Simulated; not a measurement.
**Eu2TiO4: parallel and opposed starts**

Wanted: the moments of Eu2TiO4 and the energy of each order that was tried.

Calculated with an electronic-structure code; PBEsol with U = 6 eV on Eu f and U = 3 eV on Ti d; plane-wave spin-polarised DFT, collinear, default PAW files, self-consistent single point.

### 1. The structure

It takes space group I4/mmm (No. 139, tetragonal). Conventional cell: a = 3.889 Å, b = 3.889 Å, c = 12.357 Å, α = 90.00°, β = 90.00°, γ = 90.00°. Eu has 9 O at 2.38 to 2.76 Å nearest. Nearest to Ti lie 6 O at 1.94 to 2.01 Å. O has 1 Ti at 2.01 Å and 5 Eu at 2.38 to 2.76 Å nearest. O has 2 Ti at 1.94 Å and 4 Eu at 2.64 Å nearest. Farther neighbours and most contacts between anions are not listed.

### 2. Run 1 (ferro +++)

The first start has every moment pointing the same way.

Input file input.yaml:

```yaml
crystal:
  lattice:
    - [-1.94444477, 1.94444477, 6.1783365802]
    - [1.94444477, -1.94444477, 6.1783365802]
    - [1.94444477, 1.94444477, -6.1783365802]
  atoms:
    - { symbol: Eu, position: [0.35580794, 0.35580794, 0.0], spin: 7.0 }
    - { symbol: Eu, position: [0.64419206, 0.64419206, 0.0], spin: 7.0 }
    - { symbol: Ti, position: [0.0, 0.0, 0.0], spin: 1.0 }
    - { symbol: O, position: [0.16300337, 0.16300337, 0.0] }
    - { symbol: O, position: [0.83699664, 0.83699664, 0.0] }
    - { symbol: O, position: [0.5, 0.0, 0.5] }
    - { symbol: O, position: [0.0, 0.5, 0.5] }
magnetization:
  spin_polarized: true
kpoints:
  mp_grid: { grid: [12, 12, 12] }
hamiltonian:
  xc: pbesol
  hubbard:
    sites:
      - { species: Eu, l: f, u_eff: 6.0 }
      - { species: Ti, l: d, u_eff: 3.0 }
    projectors: ortho-atomic
scf:
  occupations: { method: fermi_dirac, width: 0.05 }
checkpoint:
  write: ground.run
  compress: false
  write_wavefunctions: false
  write_every: 100000
```

Launch:

```sh
dft run input.yaml --threads 4 --pin off --max-ram 8192MiB --backend cpu --events-out ev --progress --plain --runs-dir out
```

Then come: order 2, typed as ferri ++−; start 3: antiferro q=(0,1/2,0) +−+−+−; start 4: antiferro q=(0,0,1/2) +−+−−+; run 5 (ferro +++); energies of the orders. Settings of the main run: cutoff 420 eV, 12×12×12 k-mesh, Fermi-Dirac occupations, smearing width 0.05 eV, start orbitals atoms, PAW set soft 2.

What does the calculation give for the largest site moment in that state?

The site moments add up to 13.24 μB, near the cell's 14.00 μB; the rest lies between the atoms. Of the runs that finished, the ferromagnetic state from the start «ferri ++−» lies lowest, with moments up to 6.67 μB, 4.5 meV a magnetic atom below the next, an antiferromagnetic state.

```
lowest state found                : ferromagnetic (started as ferri ++−)
largest site moment in that state : 6.67 μB
net moment a cell in that state   : 14 μB
next state                        : antiferromagnetic, 4.47 meV a magnetic atom higher
```

Wall times in the study that this comes from, which may hold more runs than are used here (SCF, PBEsol+U, spin-polarised, Eu2TiO4, cutoff 420 eV), all on 4 threads of Arm Neoverse V1, shared host:

| atoms | k-mesh | runs | wall time |
| --- | --- | --- | --- |
| 7 | 12×12×12 | 3 | 49 to 54 s each |
| 14 | 12×6×12 | 1 | 5.2 min |
| 14 | 12×12×6 | 1 | 1.8 min |

[Logs and program files are shortened in this print: banners, set-up blocks, solver, clock and traceback lines can be left out without a mark of their own.]

[Logs are printed without paths, hosts, clocks, repeated set-up lines and the standing remarks that a program may print on its own settings, such as how far it seeks lower states.]

[Hosts, paths, dates, database ids (printed as entryN), source tags and the programs' standing remarks are cut or masked in the printed files.]

[Where a cell is said to come from a database of computed structures, the database is the Materials Project.]
